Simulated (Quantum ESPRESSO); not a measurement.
# Bands by layer and vacuum level of the (311) face of fcc Al (9-atom slab), part 2 of 3

Aim: the bands that angle-resolved photoemission would see on the (311) face of fcc Al (9-atom slab), and the vacuum level.

Quantum ESPRESSO 7.5; DFT, PBEsol, plane waves, ultrasoft GBRV pseudopotentials, scalar-relativistic.

So far. Step 6 (Projected DOS and spectra): At the Fermi level the DOS is 3.86 states/eV a cell, and on the broadened curves Al 3p holds 70 % of the total there.

## Step 7: Bands by layer

The bands are solved at chosen points on the fixed potential, and their plane-wave coefficients give each state's share by layer.

bands.in reads:

```
&control
  calculation = 'bands'
  prefix = 'pes'
  outdir = './tmp'
  pseudo_dir = './pp'
  verbosity = 'high'
/
&system
  ibrav = 0
  nat = 9
  ntyp = 1
  ecutwfc = 40.0
  ecutrho = 200.0
  occupations = 'smearing'
  nbnd = 23
  smearing = 'fd'
  degauss = 0.00367
/
&electrons
  conv_thr = 9e-09
  mixing_beta = 0.3
  electron_maxstep = 120
  mixing_mode = 'local-TF'
  diago_full_acc = .true.
/
ATOMIC_SPECIES
Al 26.9815 al_pbesol_v1.uspp.F.UPF
CELL_PARAMETERS angstrom
 2.863506460 0.000000000 0.000000000
 -4.295259700 4.748587130 0.000000000
 0.000000000 0.000000000 25.768024610
ATOMIC_POSITIONS crystal
Al 0.637243520 0.758162350 0.687110760
Al 0.454201050 0.302800700 0.644564870
Al 0.272228070 0.848152050 0.593479260
Al 0.090909090 0.393939390 0.547384430
Al 0.909090910 0.939393940 0.500000000
Al 0.727272730 0.484848480 0.452615570
Al 0.545948820 0.030632550 0.406520710
Al 0.363981570 0.575987710 0.355435160
Al 0.180941950 0.120627960 0.312889340
K_POINTS crystal
46
 0.50000000 0.00000000 0.00000000 1
 0.46428571 0.00000000 0.00000000 1
 0.42857143 0.00000000 0.00000000 1
 0.39285714 0.00000000 0.00000000 1
 0.35714286 0.00000000 0.00000000 1
 0.32142857 0.00000000 0.00000000 1
 ! [... 38 more points ...]
 0.40000000 -0.40000000 0.00000000 1
 0.45000000 -0.45000000 0.00000000 1
```

On the command line:

```
> OMP_NUM_THREADS=1 mpirun -n 8 pw.x -nk 8 -in bands.in > bands.out
```

Wall time 29 s (8 MPI ranks of Arm Neoverse V2, shared host); 3.9 min of CPU time.

A(k,E), total over k along the path and E. Zero: Fermi level.

Ten even steps from '_' (0.06 eV⁻¹) to '@' (4.43 eV⁻¹), each cell a mean:
```
::==++::==**##::--::::::__++++==++%%==****----::::::**==**--
++==--..++##----::--==++--==**++**==++++**++--::----##****++
**++++....--::..::::**--++##**%%##++..==++==::::::..--**++++
--++--++--==::----..::==--++++++##++::..--::::----++**%%**++
--++----====::--..++....__--##****++==--__::::::..::==##==--
++==----==**++::::::--__::--##****--++--::==::..--::++++##++
%%==::----..==--==::==::==##++@@**==--::..======--==--******
::--++--++--++++++**--..--==**##**++==--__--==++++++++%%++==
======**--....--::==--..--++**++==++::..----==::::::++==--++
++::..++::----==::::..--::==####--::......__::::::--==::##--
##----::::__++====++--..==**##@@**::::==::--++====++::==--%%
##++++::::--..++====::::==%%****==::::--..::====++**----++%%
--++**--..____::**==::..==++++::--==..__--::..##==::..--++==
++==------::..::--....--::::==__::..::______::::++--==--**==
--++::....::++::++--..__..--::::::::..::----::++::::--::----
::##==__----::==----==--__--__..--::--++__--==--****----::--
++--==++::__..----==::..++==..__::++::..--::--==::..__::..++
==----::::--::::__::..------::____::..__....::______::__::::
==::==----++--..__..::..::::..--__::--------::______::....++
..::--++--::==..__..==--__::..__--==--==::++::__..::__....__
__..--==++--__::------::==__::..__..==::--::::--::____::::..
______==..::__________--____::::..__::==++__________::..::__
```
Columns: k along the path (Å⁻¹) from 0 to 5.27 (not evenly spaced); rows upwards: E (eV) from -7.7 to 2.44.

A(k,E), top over k along the path and E. Zero: Fermi level.

Ten even steps from '_' (0.02 eV⁻¹) to '@' (1.57 eV⁻¹), each cell a mean:
```
--====::==**##::--::::::__++**==++%%==****--------::##++##--
**==--..==%%==------==++--==******==++******==------******++
****++....--::..--::**--**%%**@@##++..======::::::..--**++++
--**--++--==::----..::==--++++==%%++::..::::----==****%%**++
--++----====::==..++....__--##****++==::__::--::..::==##==--
++==--====++++::::::--__::--##**++--++--::==::..::::++++**++
%%==------..==--==::==--==##++@@**++--::..======--==--******
::--++--====++++****--..--==**##****==--..--==**++++++%%====
======##==....--::==--..--****++====::..----==::::::==----++
==::..++::--::==--....--::++####--::::..::__::--::--==::##--
##----::::..**====++==::==****%%++::::==--========++::==--%%
++++++..::--..======::::--**++++==::::--..::====**++----++**
--++**--..____::**--::..++====..::==..__--::..##==....==++--
++==::----::..::--....--::::==__::..::______::::++--==--====
--++::....::++::==--..__..==..::..::..::----::==::--==..----
--**==__----::==----==--__--__..--::--==__--==::++++::::..--
**::==++::__::------::..**==..__..++::..::::==--::..__::__**
------::::----..__::..--::--::____::..__......______..__::..
::::++--==++::______::....::..::__..--------..______......--
__..::**--..--..__..==--__..::__----====::==::__..::__....__
____::----::__::--::--::==__::::__..==::--..::--::____::::__
______--..::__________--____..::::__::++==__________::..::__
```
Columns: k along the path (Å⁻¹) from 0 to 5.27 (not evenly spaced); rows upwards: E (eV) from -7.7 to 2.44.

A(k,E), middle over k along the path and E. Zero: Fermi level.

Values in eV⁻¹, 12 rows by 16 columns, each cell a mean:
```
0.42 0.38 0.65 0.62 0.24 0.34 0.34 0.60 0.57 0.74 0.69 0.51 0.27 0.33 0.77 0.60
0.56 0.49 0.37 0.33 0.23 0.39 0.50 0.72 0.76 0.57 0.53 0.45 0.26 0.37 0.74 0.63
0.48 0.39 0.62 0.36 0.26 0.33 0.13 0.66 0.86 0.52 0.33 0.24 0.21 0.24 0.76 0.53
0.72 0.35 0.42 0.45 0.33 0.41 0.44 0.86 0.98 0.50 0.38 0.48 0.38 0.38 0.68 0.72
0.49 0.42 0.37 0.32 0.37 0.29 0.23 0.63 0.73 0.57 0.19 0.36 0.31 0.40 0.80 0.55
0.57 0.36 0.26 0.56 0.37 0.40 0.31 0.73 1.00 0.33 0.22 0.33 0.47 0.51 0.49 0.73
0.80 0.62 0.20 0.24 0.63 0.32 0.49 1.10 0.69 0.30 0.19 0.27 0.55 0.63 0.42 0.83
0.63 0.55 0.30 0.31 0.47 0.20 0.29 0.45 0.23 0.24 0.15 0.18 0.49 0.39 0.35 0.80
0.67 0.44 0.33 0.30 0.58 0.35 0.21 0.43 0.37 0.36 0.38 0.37 0.59 0.68 0.55 0.40
0.62 0.44 0.35 0.35 0.24 0.23 0.56 0.34 0.12 0.37 0.25 0.25 0.21 0.07 0.20 0.47
0.46 0.46 0.39 0.57 0.10 0.44 0.25 0.28 0.26 0.51 0.42 0.51 0.12 0.22 0.16 0.29
0.06 0.68 0.62 0.11 0.17 0.28 0.30 0.34 0.11 0.27 0.36 0.36 0.17 0.07 0.21 0.23
```
Columns: k along the path (Å⁻¹) from 0 to 5.27 (not evenly spaced); rows upwards: E (eV) from -7.7 to 2.44.

Peaks of A(k,E) at the labelled points: for each region the eleven nearest the zero at most, each over 6 % of that point's highest, and the highest may be left out; weight and spread sum the levels within three half widths or 0.3 eV, so near peaks share levels. Peaks of the spectral function, the first 40 of 136 rows:

```
point  weight on  E (eV)  A (1/eV)  weight near the peak  rms spread of levels (eV)
(½,0)      total   -2.96     4.816                     2                      0.066
(½,0)      total   -2.88     4.872                     2                      0.066
(½,0)      total   -2.32     7.727                     3                       0.06
(½,0)      total   -1.62     3.569                     1                          0
(½,0)      total   -0.58     5.249                     3                      0.161
(½,0)      total   -0.28     6.613                     3                      0.135
(½,0)      total    1.12     6.488                     2                      0.018
(½,0)      total    1.56     4.023                     2                      0.128
(½,0)      total     1.8     3.836                     2                      0.128
(½,0)        top   -3.94     2.139                 0.698                      0.026
(½,0)        top   -2.86     1.318                 0.465                      0.063
(½,0)        top   -2.32     2.762                   1.1                      0.062
(½,0)        top   -1.62     1.418                 0.403                          0
(½,0)        top   -0.56     1.837                 1.032                       0.16
(½,0)        top   -0.28     2.538                 1.146                      0.135
(½,0)        top    1.12     2.282                 0.701                      0.018
(½,0)        top    1.56     1.545                  0.78                      0.128
(½,0)        top     1.8     1.497                  0.78                      0.128
(½,0)     middle   -3.94     1.835                 0.597                      0.026
(½,0)     middle   -2.98     2.501                 0.973                      0.063
(½,0)     middle   -2.32     1.842                 0.664                      0.055
(½,0)     middle   -1.62     0.587                 0.152                          0
(½,0)     middle   -0.68     1.738                 0.668                      0.063
(½,0)     middle   -0.28     1.401                 0.658                      0.138
(½,0)     middle    1.12     1.616                 0.501                      0.018
(½,0)     middle    1.56     0.866                 0.411                      0.128
(½,0)     middle     1.8     0.778                 0.411                      0.128
    Γ      total    -3.5      5.82                     2                      0.039
    Γ      total   -3.04     3.631                     1                          0
    Γ      total   -2.36     3.567                     1                          0
    Γ      total      -2     3.536                     1                          0
    Γ      total   -0.88     4.305                     2                      0.081
    Γ      total   -0.76     4.393                     2                      0.081
    Γ      total   -0.38     3.582                     1                          0
    Γ      total    1.02     3.367                     1                          0
    Γ      total    1.54     3.409                     1                          0
    Γ      total    2.26     3.311                     1                          0
    Γ        top    -3.5     2.324                 0.808                      0.039
    Γ        top   -3.04     1.284                 0.351                          0
    Γ        top   -2.36     1.226                 0.341                          0
```

States with weight above 0.08 nearest the zero at (½,0) of the zone, within the window kept, -8.0 to 2.5 eV (levels that the program groups as degenerate share a row):

```
E (eV)  weight, total  weight, top  weight, middle
 -2.21           1.00         0.40            0.17
 -1.62           1.00         0.40            0.15
 -0.69           1.00         0.29            0.41
 -0.56           1.00         0.37            0.25
 -0.30           1.00         0.38            0.23
 -0.25           1.00         0.40            0.18
  1.11           1.00         0.35            0.26
  1.14           1.00         0.35            0.24
  1.55           1.00         0.39            0.21
  1.81           1.00         0.39            0.20
```

States with weight above 0.08 nearest the zero at Γ of the zone, within the window kept, -8.0 to 2.5 eV (levels that the program groups as degenerate share a row):

```
E (eV)  weight, total  weight, top  weight, middle
 -3.46           1.00         0.39            0.14
 -3.05           1.00         0.35            0.27
 -2.37           1.00         0.34            0.30
 -2.00           1.00         0.37            0.25
 -0.90           1.00         0.41            0.12
 -0.74           1.00         0.34            0.22
 -0.37           1.00         0.33            0.24
  1.03           1.00         0.40            0.17
  1.54           1.00         0.38            0.20
  2.27           1.00         0.38            0.20
```

States with weight above 0.08 nearest the zero at (0,½) of the zone, within the window kept, -8.0 to 2.5 eV (levels that the program groups as degenerate share a row):

| E (eV) | weight, total | weight, top | weight, middle |
| --- | --- | --- | --- |
| -7.14 | 1.00 | 0.35 | 0.29 |
| -7.05 | 1.00 | 0.34 | 0.30 |
| -5.46 | 1.00 | 0.32 | 0.31 |
| -5.28 | 1.00 | 0.35 | 0.25 |
| -3.31 | 1.00 | 0.39 | 0.20 |
| -3.18 | 1.00 | 0.41 | 0.16 |
| -1.66 | 1.00 | 0.40 | 0.19 |
| -0.90 | 1.00 | 0.37 | 0.25 |
| 1.02 | 1.00 | 0.37 | 0.23 |
| 1.45 | 1.00 | 0.39 | 0.19 |

States with weight above 0.08 nearest the zero at (½,½) of the zone, within the window kept, -8.0 to 2.5 eV (levels that the program groups as degenerate share a row):

```csv
E (eV),"weight, total","weight, top","weight, middle"
-2.21,1.00,0.40,0.17
-1.62,1.00,0.40,0.15
-0.69,1.00,0.29,0.41
-0.56,1.00,0.37,0.25
-0.30,1.00,0.38,0.23
-0.25,1.00,0.40,0.18
1.11,1.00,0.35,0.26
1.14,1.00,0.35,0.24
1.55,1.00,0.39,0.21
1.81,1.00,0.39,0.20
```

## Step 8: Constant-energy maps: self-consistent run

Analysers record intensity over the zone at fixed energy, so the same weights are taken on a square grid of wave vectors.

scf.in reads:

```
&control
  calculation = 'scf'
  prefix = 'pes'
  outdir = './tmp'
  pseudo_dir = './pp'
  tprnfor = .true.
/
&system
  ibrav = 0
  nat = 9
  ntyp = 1
  ecutwfc = 40.0
  ecutrho = 200.0
  occupations = 'smearing'
  nbnd = 23
  smearing = 'fd'
  degauss = 0.00367
/
&electrons
  conv_thr = 9e-09
  mixing_beta = 0.3
  electron_maxstep = 120
  mixing_mode = 'local-TF'
/
ATOMIC_SPECIES
Al 26.9815 al_pbesol_v1.uspp.F.UPF
CELL_PARAMETERS angstrom
 2.863506460 0.000000000 0.000000000
 -4.295259700 4.748587130 0.000000000
 0.000000000 0.000000000 25.768024610
ATOMIC_POSITIONS crystal
Al 0.637243520 0.758162350 0.687110760
Al 0.454201050 0.302800700 0.644564870
Al 0.272228070 0.848152050 0.593479260
Al 0.090909090 0.393939390 0.547384430
Al 0.909090910 0.939393940 0.500000000
Al 0.727272730 0.484848480 0.452615570
Al 0.545948820 0.030632550 0.406520710
Al 0.363981570 0.575987710 0.355435160
Al 0.180941950 0.120627960 0.312889340
K_POINTS automatic
18 18 1 0 0 0
```

On the command line:

```
> OMP_NUM_THREADS=1 mpirun -n 8 pw.x -nk 8 -in scf.in > scf.out
```

Run time: 1.8 min. Hardware: 8 MPI ranks; 14 min of CPU time.

## Step 9: Maps in the surface zone

bands.in: that of step 7 with these lines changed.

```diff
@@ -42,11 +42,11 @@
 K_POINTS crystal
-46
- 0.50000000 0.00000000 0.00000000 1
- 0.46428571 0.00000000 0.00000000 1
- 0.42857143 0.00000000 0.00000000 1
- 0.39285714 0.00000000 0.00000000 1
- 0.35714286 0.00000000 0.00000000 1
- 0.32142857 0.00000000 0.00000000 1
- ! [... 38 more points ...]
- 0.40000000 -0.40000000 0.00000000 1
- 0.45000000 -0.45000000 0.00000000 1
+81
+ 0.16417060 -0.13232180 0.00000000 1
+ 0.26864930 -0.28903980 0.00000000 1
+ 0.37312800 -0.44575780 0.00000000 1
+ 0.47760660 0.39752420 0.00000000 1
+ -0.41791470 0.24080610 0.00000000 1
+ -0.31343600 0.08408810 0.00000000 1
+ ! [... 73 more points ...]
+ -0.10447870 0.15671800 0.00000000 1
+ 0.00000000 0.00000000 0.00000000 1
```

On the command line:

```
> OMP_NUM_THREADS=1 mpirun -n 8 pw.x -nk 8 -in bands.in > bands.out
```

It took 52 s on 8 MPI ranks.

A(k, E = +0.00 eV), top over kx and ky. Zero: Fermi level; centre [0, 0, 0]; axes [1, 0, 0], [0, 1, 0].

Ten even steps from '0' (0.03 eV⁻¹) to '9' (3.02 eV⁻¹):
```
00141140004114100
40631041014013604
00038321212383000
00134540104543100
22913410201431922
14411420002411441
41322110001122314
20321111011112302
00015430003451000
20321111011112302
41322110001122314
14411420002411441
22913410201431922
00134540104543100
00038321212383000
40631041014013604
00141140004114100
```
Columns: kx (Å⁻¹) from -1.83 to 1.83; rows upwards: ky (Å⁻¹) from -1.83 to 1.83.

A(k, E = -0.50 eV), top over kx and ky. Zero: Fermi level; centre [0, 0, 0]; axes [1, 0, 0], [0, 1, 0].

Values in eV⁻¹, 12 rows by 16 columns, each cell a mean:
```
0.79 1.47 1.33 0.57 0.57 0.78 0.73 0.98 0.98 0.73 0.78 0.57 0.57 1.33 1.47 0.79
0.52 1.64 0.39 0.62 0.80 0.70 0.70 0.65 0.65 0.70 0.70 0.80 0.62 0.39 1.64 0.52
0.62 1.50 0.56 1.63 0.74 0.44 0.38 0.82 0.82 0.38 0.44 0.74 1.63 0.56 1.50 0.62
2.02 0.40 0.72 0.71 0.65 0.61 0.18 0.54 0.54 0.18 0.61 0.65 0.71 0.72 0.40 2.02
1.22 0.52 0.64 0.39 0.58 0.75 0.30 0.54 0.54 0.30 0.75 0.58 0.39 0.64 0.52 1.22
0.53 1.85 0.37 1.04 0.98 1.36 0.91 0.51 0.51 0.91 1.36 0.98 1.04 0.37 1.85 0.53
0.53 1.85 0.37 1.04 0.98 1.36 0.91 0.51 0.51 0.91 1.36 0.98 1.04 0.37 1.85 0.53
1.22 0.52 0.64 0.39 0.58 0.75 0.30 0.54 0.54 0.30 0.75 0.58 0.39 0.64 0.52 1.22
2.02 0.40 0.72 0.71 0.65 0.61 0.18 0.54 0.54 0.18 0.61 0.65 0.71 0.72 0.40 2.02
0.62 1.50 0.56 1.63 0.74 0.44 0.38 0.82 0.82 0.38 0.44 0.74 1.63 0.56 1.50 0.62
0.52 1.64 0.39 0.62 0.80 0.70 0.70 0.65 0.65 0.70 0.70 0.80 0.62 0.39 1.64 0.52
0.79 1.47 1.33 0.57 0.57 0.78 0.73 0.98 0.98 0.73 0.78 0.57 0.57 1.33 1.47 0.79
```
Columns: kx (Å⁻¹) from -1.83 to 1.83; rows upwards: ky (Å⁻¹) from -1.83 to 1.83.

Levels are drawn here with a half width of 0.08 eV, so heights of A(k,E) don't compare between steps with other widths.

In the map at +0.00 eV the intensity peaks 1.65 Å⁻¹ from the map's centre (the map runs past the first zone), and 33 % of the points pass 30 % of that peak; the grid step of 0.23 Å⁻¹ is coarse against sharp contours.

## Step 10: Other settings: self-consistent run: ecutrho = 480.0

This step: DFT, PBEsol, plane waves, ultrasoft GBRV pseudopotentials, scalar-relativistic; changed: ecutrho = 480.0 (Quantum ESPRESSO 7.5).

Some settings are changed to see whether the read-outs move.

scf.in: that of step 8 with these lines changed.

```diff
@@ -12,3 +12,3 @@
   ecutwfc = 40.0
-  ecutrho = 200.0
+  ecutrho = 480.0
   occupations = 'smearing'
```

On the command line:

```
> OMP_NUM_THREADS=1 mpirun -n 8 pw.x -nk 8 -in scf.in > scf.out
```

Wall time 2 min (8 MPI ranks); 16 min of CPU time.

This step gave:

| Item | Value |
| --- | --- |
| free energy | -814.1267 eV |
| Fermi energy | 0.8438 eV |

Against step 4 (now other density grid), the free energy moves by -0.1 meV an atom. The total energy is settled to 1 meV an atom between these two settings.

## Step 11: Other settings: planar potential: ecutrho = 480.0

pp.in reads:

```
&inputpp
  prefix = 'pes'
  outdir = './tmp'
  filplot = 'v.dat'
  plot_num = 11
/
```

average.in reads:

```
1
v.dat
1.0
400
3
3.779
```

On the command line:

```
> OMP_NUM_THREADS=1 pp.x -in pp.in > pp.out
> OMP_NUM_THREADS=1 average.x < average.in > average.out
```

It took 3.1 s on 1 MPI rank.

The planar mean, electrostatic potential oscillates, so the rows of the table below give means over windows of 1.22 Å about each position, cut where the curve ends. Its maxima inside the range that stand out by 2 % of the span (Å: eV): 9.8: -5.02, 11.1: -6.20, 12.3: -5.91, 13.5: -5.91, 14.7: -6.20, 16.0: -5.02. Its minima: 9.1: -7.43, 10.5: -7.12, 11.7: -7.30, 12.9: -7.22, 14.1: -7.30, 15.3: -7.12, 16.7: -7.43.

From the Fermi level. Table of planar mean, electrostatic potential by z; means over each step:

```
z (Å)  planar mean, electrostatic potential (eV)
 0.61                                       4.36
 1.83                                       4.36
 3.05                                       4.36
 4.27                                       4.36
 5.49                                       4.29
 6.71                                       2.94
 7.93                                      -4.95
 9.15                                      -6.71
10.37                                      -6.27
11.59                                      -6.67
12.81                                      -6.55
14.03                                      -6.64
15.25                                      -6.41
16.47                                      -6.48
17.69                                      -5.73
18.91                                       2.37
20.13                                       4.26
21.35                                       4.36
22.57                                       4.36
23.79                                       4.36
25.01                                       4.36
```

[end of part 2 of 3]

[Logs are printed without paths, hosts, clocks, repeated set-up lines and the standing remarks that a program may print on its own settings, such as how far it seeks lower states.]

[Hosts, paths, dates, database ids (printed as entryN), source tags and the programs' standing remarks are cut or masked in the printed files.]

[Maps of the electrostatic potential energy from the unnamed code leave out the sawtooth potential of an applied field or a dipole correction, so their vacuum need not be flat; work functions include it.]
